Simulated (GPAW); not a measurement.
# Dielectric function and optical constants of AlP

Aim: the dielectric function of AlP, and the optical constants that follow from it. The cell comes from an older database entry, whose edges can differ from later determinations, mostly by under a per cent.

Main program and level: GPAW 26.7.0; DFT, LDA, plane-wave PAW (GPAW data sets), scalar-relativistic, RPA, optical limit.

The database entry behind the starting cell differs from later determinations by our own check (0.1 to 0.3 % short, probably kX units), so it need not match the best structure at ambient conditions.

## 1. The starting structure

The structure is cubic, space group F-43m (No. 216). Conventional cell: a = 5.451 Å, b = 5.451 Å, c = 5.451 Å, α = 90.00°, β = 90.00°, γ = 90.00°. Nearest to P lie 4 Al at 2.36 Å. Nearest to Al lie 4 P at 2.36 Å. Farther neighbours are not listed.

Coordinates:

```
P Al
1.0
     0.00000    2.72550    2.72550
     2.72550    0.00000    2.72550
     2.72550    2.72550    0.00000
P Al
1 1
Direct
  0.75000 0.75000 0.75000
  0.00000 0.00000 0.00000
```

## 2. Dielectric function, RPA

Transitions between filled and empty bands, summed over the zone, give the optical response, so mesh, band count and broadening shape it.

The induced potential is part of this response.

Contents of df.py:

```python
from gpaw.response.df import DielectricFunction

df = DielectricFunction('full.gpw', frequencies={'type': 'nonlinear', 'domega0': 0.03, 'omega2': 8},
                        ecut=50,
                        eta=0.15,
                        nbands=25,
                        txt='df.txt')
for direction in ['x', 'z']:
    df.get_dielectric_function(xc='RPA', direction=direction, filename=f'df_{direction}.csv')
```

Run with:

```
$ OMP_NUM_THREADS=1 python df.py
```

Numbers of over 12 decimals in the logs are rounded to 6 here.

The log of the run:

```text
Using integrator: PointIntegrator
NonLinearFrequencyDescriptor(from 0.000 to 43.870 eV, 448 points)
Nonperiodic BCs:  [False False False]
Using integrator: PointIntegrator
NonLinearFrequencyDescriptor(from 0.000 to 43.870 eV, 448 points)
Nonperiodic BCs:  [False False False]

Calculating chi0 body with:
    Ground state adapter containing:
    Number of spins: 1
    Number of kpoints: 1331
    Number of irreducible kpoints: 56
    Number of completely occupied states: 4
    Number of partially occupied states: 4

    Linear response parametrization:
    q_c: [0.0, 0.0, 0.0]
    Number of frequency points: 448
    Planewave cutoff: 50.0
    Number of bands: 25
    Number of planewaves: 27
    Broadening (eta): 0.15

Integrating chi0 body.

Symmetries of q_c:
    Direct symmetries (Uq -> q): 24
    Indirect symmetries (TUq -> q): 24
In total 48 allowed symmetries.

56 groups of equivalent kpoints. 95.792637% reduction.

Integral kind: spectral function

Calculating chi0 optical extensions with:
    Ground state adapter containing:
    Number of spins: 1
    Number of kpoints: 1331
    Number of irreducible kpoints: 56
    Number of completely occupied states: 4
    Number of partially occupied states: 4

    Linear response parametrization:
    Number of frequency points: 448
    Planewave cutoff: 50.0
    Number of bands: 25
    Number of planewaves: 27
    Broadening (eta): 0.15
Integrating chi0 head and wings.

Symmetries of q_c:
    Direct symmetries (Uq -> q): 24
    Indirect symmetries (TUq -> q): 24
In total 48 allowed symmetries.

56 groups of equivalent kpoints. 95.792637% reduction.

Integral kind: spectral function wings
```

The job ended after 3.3 s (1 thread of Arm Neoverse V2, shared host; peak memory 0.21 GiB).

Read-outs, printed or worked out from the files:

| Quantity | Value |
| --- | --- |
| electronic dielectric constant ε∞, mean over x, y and z (by symmetry where fewer were run) | 8.002 |
| main peak of Im epsilon, first axis | 4.410 eV |

Some rows of df_x.csv (energy; Re and Im without local fields; Re and Im with them):

```text
0.000000, 9.061095, 0.000000, 8.002287, 0.000000
0.429336, 9.128440, 0.047740, 8.058804, 0.040061
0.878195, 9.351766, 0.103993, 8.246173, 0.087229
1.347938, 9.787119, 0.179781, 8.611231, 0.150703
1.840057, 10.550791, 0.299249, 9.251170, 0.250707
2.356191, 11.914473, 0.532388, 10.393735, 0.446413
2.898142, 14.712157, 1.229502, 12.745520, 1.044478
3.467895, 20.624014, 6.994582, 17.564068, 6.062509
4.067647, 17.397520, 22.396229, 14.780569, 17.912354
4.699832, 1.603456, 20.714059, 2.200334, 16.997383
5.367152, -2.433365, 15.116564, -0.858404, 11.905709
6.072622, -5.425452, 7.749597, -4.237876, 6.772269
6.819608, -4.422902, 5.081131, -3.141442, 4.615608
7.611886, -4.008351, 4.228831, -2.713912, 4.026948
8.453705, -3.355720, 2.222639, -2.584803, 2.476794
9.349861, -2.843940, 1.718730, -2.168950, 2.335525
10.305790, -2.197149, 1.188177, -1.665103, 1.782747
11.327680, -1.417903, 0.651689, -1.272428, 0.948909
12.422601, -0.902404, 0.470180, -0.780009, 0.658107
13.598673, -0.471526, 0.310201, -0.395517, 0.396553
```

Values under the direct gap are tails of Lorentzian lines. Im ε, E ∥ x or z against photon energy; read off at these points:

photon energy (eV), Im ε, E ∥ x or z and a bar:
```
     0.00        0.0 
     0.50        0.0 
     1.00        0.1 
     1.50        0.2 
     2.00        0.3 
     2.50        0.5 #
     3.00        1.3 ##
     3.50        6.7 #########
     4.00       16.6 #######################
     4.42       21.5 ##############################
     4.50       20.1 ############################
     5.00       14.7 ####################
     5.50       13.7 ###################
     5.56       14.1 ####################
     6.00        7.1 ##########
     6.50        6.1 #########
     7.00        4.5 ######
     7.50        4.2 ######
     8.00        3.6 #####
     8.50        2.4 ###
     9.00        2.2 ###
     9.50        1.7 ##
    10.00        1.7 ##
    10.50        1.4 ##
    11.00        1.1 #
    11.50        0.8 #
    12.00        0.8 #
    12.50        0.7 #
    13.00        0.5 #
    13.50        0.4 #
```

Re ε, E ∥ x or z against photon energy:

| photon energy (eV) | Re ε, E ∥ x or z |
| --- | --- |
| 0.0 | 8.00 |
| 0.5 | 8.08 |
| 1.0 | 8.32 |
| 1.5 | 8.78 |
| 2.0 | 9.54 |
| 2.5 | 10.9 |
| 3.0 | 13.5 |
| 3.5 | 17.5 |
| 4.0 | 16.7 |
| 4.5 | 3.11 |
| 5.0 | -1.50 |
| 5.5 | -1.53 |
| 6.0 | -4.81 |
| 6.5 | -4.46 |
| 7.0 | -2.73 |
| 7.5 | -2.93 |
| 8.0 | -3.34 |
| 8.5 | -2.54 |
| 9.0 | -1.80 |
| 9.5 | -2.25 |
| 10.0 | -1.30 |
| 10.5 | -1.73 |
| 11.0 | -1.25 |
| 11.5 | -1.10 |
| 12.0 | -0.958 |
| 12.5 | -0.758 |
| 13.0 | -0.604 |
| 13.5 | -0.448 |

The reflectivity at normal incidence, E ∥ x or z has structure finer than the step of the table below, so its rows give means over 0.5 eV, whole bins alone (the curve runs from 0 to 14.0 eV). Peaks (eV: height): 5.77: 59.2, 6.55: 55.6, 8.09: 55.8, 9.55: 56.9, 10.66: 55.1, 11.40: 54.6, 12.75: 52.2.

Table of reflectivity at normal incidence, E ∥ x or z by photon energy; means over each step:

| photon energy (eV) | reflectivity at normal incidence, E ∥ x or z (%) |
| --- | --- |
| 0.5 | 23.0 |
| 1.0 | 23.6 |
| 1.5 | 24.6 |
| 2.0 | 26.1 |
| 2.5 | 28.7 |
| 3.0 | 32.9 |
| 3.5 | 39.3 |
| 4.0 | 45.6 |
| 4.5 | 50.0 |
| 5.0 | 50.5 |
| 5.5 | 51.4 |
| 6.0 | 55.1 |
| 6.5 | 52.9 |
| 7.0 | 47.2 |
| 7.5 | 47.6 |
| 8.0 | 52.2 |
| 8.5 | 52.6 |
| 9.0 | 45.4 |
| 9.5 | 52.4 |
| 10.0 | 43.3 |
| 10.5 | 51.7 |
| 11.0 | 50.4 |
| 11.5 | 51.9 |
| 12.0 | 48.7 |
| 12.5 | 49.4 |
| 13.0 | 50.2 |
| 13.5 | 46.5 |

Values under the direct gap are tails of Lorentzian lines. Loss function −Im 1/ε at q → 0, E ∥ x or z against energy loss; read off at these points:

energy loss (eV), loss function −Im 1/ε at q → 0, E ∥ x or z and a bar:
```
      0.0       0.00 
      0.5       0.00 
      1.0       0.00 
      1.5       0.00 
      2.0       0.00 
      2.5       0.00 
      3.0       0.01 
      3.5       0.02 #
      4.0       0.03 #
      4.5       0.05 #
      5.0       0.07 ##
      5.5       0.07 ##
      6.0       0.10 ###
      6.5       0.11 ###
      7.0       0.16 ####
      7.5       0.16 ####
      8.0       0.15 ####
      8.5       0.20 #####
      9.0       0.27 #######
      9.5       0.21 ######
     10.0       0.37 ##########
     10.5       0.28 ########
     11.0       0.39 ###########
     11.5       0.43 ############
     12.0       0.51 ##############
     12.5       0.65 ##################
     13.0       0.81 ######################
     13.5       1.11 ##############################
```

Table of refractive index n and extinction k by photon energy:

| photon energy (eV) | n | k |
| --- | --- | --- |
| 0.0 | 2.83 | 0 |
| 0.5 | 2.84 | 0.00826 |
| 1.0 | 2.88 | 0.0177 |
| 1.5 | 2.96 | 0.0298 |
| 2.0 | 3.09 | 0.0481 |
| 2.5 | 3.30 | 0.0816 |
| 3.0 | 3.67 | 0.182 |
| 3.5 | 4.26 | 0.782 |
| 4.0 | 4.48 | 1.85 |
| 4.5 | 3.42 | 2.93 |
| 5.0 | 2.57 | 2.85 |
| 5.5 | 2.48 | 2.77 |
| 6.0 | 1.37 | 2.59 |
| 6.5 | 1.25 | 2.45 |
| 7.0 | 1.13 | 2.00 |
| 7.5 | 1.04 | 2.00 |
| 8.0 | 0.888 | 2.03 |
| 8.5 | 0.693 | 1.74 |
| 9.0 | 0.733 | 1.53 |
| 9.5 | 0.539 | 1.59 |
| 10.0 | 0.640 | 1.31 |
| 10.5 | 0.498 | 1.41 |
| 11.0 | 0.438 | 1.20 |
| 11.5 | 0.354 | 1.11 |
| 12.0 | 0.384 | 1.05 |
| 12.5 | 0.351 | 0.939 |
| 13.0 | 0.291 | 0.830 |
| 13.5 | 0.281 | 0.726 |

At chosen wavelengths:

| wavelength (nm) | n | k | R (%) | 1/α |
| --- | --- | --- | --- | --- |
| 1550 | 2.86 | 0.014 | 23.3 | 9.0 µm |
| 1064 | 2.91 | 0.021 | 23.8 | 4.0 µm |
| 800 | 2.97 | 0.031 | 24.7 | 2.0 µm |
| 633 | 3.08 | 0.046 | 26.0 | 1.1 µm |
| 532 | 3.21 | 0.067 | 27.6 | 629 nm |
| 450 | 3.46 | 0.115 | 30.4 | 312 nm |
| 365 | 4.19 | 0.551 | 38.5 | 53 nm |

Below the direct gap, k and the depth come from the tails of the Lorentzian lines, not from transitions.

Rows near the edge hang on the gap, which this functional as a rule makes too small, and phonon-assisted absorption is left out.

## 3. Summary of results

| Property | Result |
| --- | --- |
| electronic dielectric constant ε∞, mean over x, y and z (by symmetry where fewer were run) (RPA) | 8.00 |
| main peak of Im epsilon, first axis | 4.41 eV |

**Reading.** At this level (LDA, RPA) AlP has ε∞ = 8.00 and n = 2.86 at 1550 nm, and Im ε peaks at 4.4 eV. Local fields change the static value along x from 9.06 to 8.00 (-12 %). Distinct maxima of Im ε, read by a parabola through the highest points, lie at 4.41 eV (22) and 5.56 eV (14). Excitons and phonon-assisted transitions are missing; LDA gaps are as a rule too small, which pulls the onset down and ε∞ up. The sum runs over mesh points, so small or evenly spaced maxima can still be ripples of the mesh.

[Machine, clock and banner lines and Python warnings are left out of the logs.]

[Logs are printed without paths, hosts, clocks, repeated set-up lines and the standing remarks that a program may print on its own settings, such as how far it seeks lower states.]

[Hosts, paths, dates, database ids (printed as entryN), source tags and the programs' standing remarks are cut or masked in the printed files.]
